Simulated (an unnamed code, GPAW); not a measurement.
# Optical response of a layer of NiHS2 (model structure), part 3 of 3

Wanted: the polarisability per area and the absorbance of a NiHS2 (model structure) sheet. The cell was made here by substitution or stacking, whether or not such a phase is known. The cell is first relaxed with the unnamed code.

GPAW 26.7.0; DFT, LDA, plane-wave PAW (GPAW data sets), scalar-relativistic, RPA, optical limit.

So far. Step 3 (Ground state): There are states at the Fermi level within the smearing, so the occupations stay smeared and the carriers get a Drude term.

## 5. Dielectric function, RPA

Local fields let the induced charge screen the field inside the cell, which as a rule lowers ε, most along directions where the density is uneven.

This step: DFT, LDA, plane-wave PAW (GPAW data sets), scalar-relativistic, RPA, optical limit (GPAW 26.7.0).

Input file df.py:

```python
from gpaw.response.df import DielectricFunction

df = DielectricFunction('full.gpw', frequencies={'type': 'nonlinear', 'domega0': 0.03, 'omega2': 8},
                        ecut=80,
                        eta=0.1,
                        nbands=53,
                        truncation='2D',
                        rate=0.03,
                        txt='df.txt')
for direction in ['x', 'z']:
    df.get_polarizability(xc='RPA', direction=direction, filename=f'df_{direction}.csv')
```

Started as:

```sh
$ OMP_NUM_THREADS=1 python df.py
```

Numbers of over 12 decimals in the logs are rounded to 6 here.

The program printed:

```text
Using integrator: PointIntegrator
NonLinearFrequencyDescriptor(from 0.000 to 87.150 eV, 528 points)
Nonperiodic BCs:  [False False  True]
Using integrator: PointIntegrator
NonLinearFrequencyDescriptor(from 0.000 to 87.150 eV, 528 points)
Nonperiodic BCs:  [False False  True]
Using integrator: PointIntegrator

Calculating chi0 body with:
    Ground state adapter containing:
    Number of spins: 2
    Number of kpoints: 576
    Number of irreducible kpoints: 61
    Number of completely occupied states: 14
    Number of partially occupied states: 16

    Linear response parametrization:
    q_c: [0.0, 0.0, 0.0]
    Number of frequency points: 528
    Planewave cutoff: 80.0
    Number of bands: 53
    Number of planewaves: 321
    Broadening (eta): 0.1

Integrating chi0 body.

Symmetries of q_c:
    Direct symmetries (Uq -> q): 6
    Indirect symmetries (TUq -> q): 6
In total 12 allowed symmetries.

61 groups of equivalent kpoints. 89.409722% reduction.

Integral kind: spectral function

Calculating chi0 optical extensions with:
    Ground state adapter containing:
    Number of spins: 2
    Number of kpoints: 576
    Number of irreducible kpoints: 61
    Number of completely occupied states: 14
    Number of partially occupied states: 16

    Linear response parametrization:
    Number of frequency points: 528
    Planewave cutoff: 80.0
    Number of bands: 53
    Number of planewaves: 321
    Broadening (eta): 0.1
Integrating chi0 head and wings.

Symmetries of q_c:
    Direct symmetries (Uq -> q): 6
    Indirect symmetries (TUq -> q): 6
In total 12 allowed symmetries.

61 groups of equivalent kpoints. 89.409722% reduction.

Integral kind: spectral function wings

Calculating drude chi0 with:
    Number of frequency points:528
    Plasma frequency decay rate: 0.03 eV

    Ground state adapter containing:
    Number of spins: 2
    Number of kpoints: 576
    Number of irreducible kpoints: 61
    Number of completely occupied states: 14
    Number of partially occupied states: 16

Symmetries of q_c:
    Direct symmetries (Uq -> q): 6
    Indirect symmetries (TUq -> q): 6
In total 12 allowed symmetries.

61 groups of equivalent kpoints. 89.409722% reduction.

Integral kind: intraband
Plasma frequency:
[[2.22-0.j 0.  +0.j 0.  +0.j]
 [0.  +0.j 2.22-0.j 0.  +0.j]
 [0.  +0.j 0.  +0.j 0.1 +0.j]]
```

Read-outs, printed or worked out from the files:

```
strongest absorbance peak : 7.972 eV
peak absorbance           : 11.42 %
```

Some rows of df_x.csv (energy; Re and Im without local fields; Re and Im with them):

```text
0.000000, 8298.685647, -0.000000, 8297.766391, -0.000000
0.460735, -24.760191, 36.308206, -24.468502, 35.762736
0.943989, -8.718381, 4.374453, -9.362547, 4.298167
1.451455, 0.714364, 6.572142, 0.022667, 5.721747
1.984998, 0.518007, 4.827177, 0.244629, 3.971562
2.546682, -1.014266, 3.629430, -0.847661, 3.408386
3.138794, -0.654653, 2.882187, -0.513368, 2.781693
3.763875, -1.293455, 2.276051, -1.236248, 2.525900
4.424758, -0.222293, 1.111767, -0.431029, 1.231437
5.124608, 0.584660, 1.418832, 0.392076, 1.416170
5.866977, 0.516807, 1.501342, 0.254693, 1.457148
6.655862, 0.326885, 1.576327, 0.093527, 1.418958
7.495775, 1.102118, 1.851233, 0.760567, 1.595152
8.391833, -0.250880, 1.923625, -0.376100, 1.685698
9.349861, -0.005548, 1.984643, -0.137373, 1.521737
10.376517, -0.467487, 1.822603, -0.405587, 1.493757
11.479449, -0.844769, 1.731434, -0.621604, 1.412148
12.667487, -1.150686, 1.313032, -0.769603, 1.060015
13.950874, -1.028298, 0.899295, -0.675738, 0.764957
```

The absorbance of the free sheet, E ∥ x has structure finer than the step of the table below, so its rows give means over 0.25 eV, whole bins alone (the curve runs from 0.305 to 15.0 eV). Peaks (eV: height): 0.492: 9.76, 1.556: 5.78, 2.206: 7.07, 3.594: 6.63, 6.334: 7.45, 7.966: 11.4, 11.103: 9.90.

Absorbance of the free sheet, E ∥ x against photon energy; means over each step:

photon energy (eV), absorbance of the free sheet, E ∥ x (%) and a bar from the least value:
```
     0.50        8.7 ######################
     0.75        4.3 #######
     1.00        2.4 
     1.25        2.9 ##
     1.50        5.2 ##########
     1.75        4.7 ########
     2.00        5.1 #########
     2.25        6.8 ###############
     2.50        5.4 ##########
     2.75        5.6 ###########
     3.00        5.5 ###########
     3.25        5.6 ###########
     3.50        6.4 ##############
     3.75        5.7 ###########
     4.00        4.6 #######
     4.25        3.8 #####
     4.50        3.3 ###
     4.75        3.5 ####
     5.00        4.0 #####
     5.25        4.8 ########
     5.50        5.1 #########
     5.75        5.4 ##########
     6.00        5.2 ##########
     6.25        7.0 ################
     6.50        6.4 ##############
     6.75        5.5 ###########
     7.00        5.7 ###########
     7.25        6.0 ############
     7.50        7.2 ################
     7.75        9.6 #########################
     8.00       11.2 ##############################
     8.25        9.3 ########################
     8.50        8.3 ####################
     8.75        8.3 ####################
     9.00        7.9 ###################
     9.25        8.0 ###################
     9.50        8.7 #####################
     9.75        8.5 #####################
    10.00        8.6 #####################
    10.25        8.8 ######################
    10.50        8.7 #####################
    10.75        8.4 #####################
    11.00        9.3 ########################
    11.25        9.5 ########################
    11.50        9.3 ########################
    11.75        8.6 #####################
    12.00        7.7 ##################
    12.25        7.5 ##################
    12.50        7.7 ##################
    12.75        7.4 #################
    13.00        6.4 ##############
    13.25        6.1 #############
    13.50        6.3 #############
    13.75        6.3 #############
    14.00        6.2 #############
    14.25        5.7 ###########
    14.50        5.5 ###########
    14.75        5.5 ##########
```

Table of Im polarisability per area by photon energy; read off at these points:

```
photon energy (eV)  E ∥ x (Å)  E ∥ z (Å)
              0.50       34.0     0.0310
              1.00       3.68    0.00611
              1.50       6.17     0.0114
              2.00       4.08     0.0365
              2.50       3.46     0.0387
              3.00       3.05     0.0550
              3.50       3.07     0.0824
              4.00       1.91      0.111
              4.07       1.77      0.120
              4.50       1.18     0.0628
              5.00       1.31     0.0541
              5.50       1.50      0.109
              6.00       1.41     0.0924
              6.50       1.63      0.116
              7.00       1.37      0.105
              7.50       1.60      0.110
              8.00       2.52     0.0944
              8.50       1.66      0.109
              9.00       1.51      0.100
              9.50       1.59      0.150
             10.00       1.48      0.128
             10.50       1.42      0.141
             11.00       1.47      0.131
             11.50       1.41      0.123
             12.00       1.10      0.187
             12.50       1.04      0.208
             13.00      0.818      0.212
             13.50      0.794      0.188
             14.00      0.752      0.179
             14.50      0.634      0.230
             14.59      0.625      0.238
```

Re polarisability per area against photon energy:

| photon energy (eV) | E ∥ x (Å) | E ∥ z (Å) |
| --- | --- | --- |
| 0.5 | -26.2 | 0.340 |
| 1.0 | -7.50 | 0.392 |
| 1.5 | -0.428 | 0.418 |
| 2.0 | 0.336 | 0.445 |
| 2.5 | -1.07 | 0.407 |
| 3.0 | -0.722 | 0.441 |
| 3.5 | -0.504 | 0.413 |
| 4.0 | -0.942 | 0.404 |
| 4.5 | -0.288 | 0.371 |
| 5.0 | 0.343 | 0.409 |
| 5.5 | 0.332 | 0.407 |
| 6.0 | 0.475 | 0.394 |
| 6.5 | -0.117 | 0.398 |
| 7.0 | 0.412 | 0.388 |
| 7.5 | 0.763 | 0.365 |
| 8.0 | 0.00197 | 0.386 |
| 8.5 | -0.267 | 0.397 |
| 9.0 | -0.242 | 0.410 |
| 9.5 | -0.233 | 0.404 |
| 10.0 | -0.296 | 0.395 |
| 10.5 | -0.454 | 0.394 |
| 11.0 | -0.337 | 0.400 |
| 11.5 | -0.637 | 0.434 |
| 12.0 | -0.763 | 0.474 |
| 12.5 | -0.707 | 0.423 |
| 13.0 | -0.759 | 0.413 |
| 13.5 | -0.647 | 0.411 |
| 14.0 | -0.686 | 0.444 |
| 14.5 | -0.643 | 0.480 |

## 6. Results

```json
{
  "strongest absorbance peak": "7.97 eV",
  "peak absorbance": "11.4 %"
}
```

In words: At this level (LDA, RPA) the NiHS2 sheet is metallic or nearly so and absorbs 7.0 % of green light at normal incidence. In the base run the highest peak of the absorbance, the carriers’ rise at the lowest energies apart, is 11.4 % of normally incident light, at 7.97 eV (E ∥ x, up to 15 eV). The carriers' damping of 0.03 eV is typed, not computed; it shapes the response at the lowest energies. The magnetic state comes from one start and need not be the lowest. The sum runs over mesh points, so small or evenly spaced maxima can still be ripples of the mesh. GPAW gives the polarisability directly, with the Coulomb interaction cut off across the sheet. In this version of GPAW the matrix elements of the optical limit are incomplete, which can lower ε − 1 by up to a tenth where first-row anions or d states rule, and shift it by more in d metals. GPAW's carrier term has the form −ωp²/(ω + i·rate)², which damps like twice the rate and fails at low energy, so the curves leave the lowest energies out.

[Machine, clock and banner lines and Python warnings are left out of the logs.]

[Logs are printed without paths, hosts, clocks, repeated set-up lines and the standing remarks that a program may print on its own settings, such as how far it seeks lower states.]

[Hosts, paths, dates, database ids (printed as entryN), source tags and the programs' standing remarks are cut or masked in the printed files.]
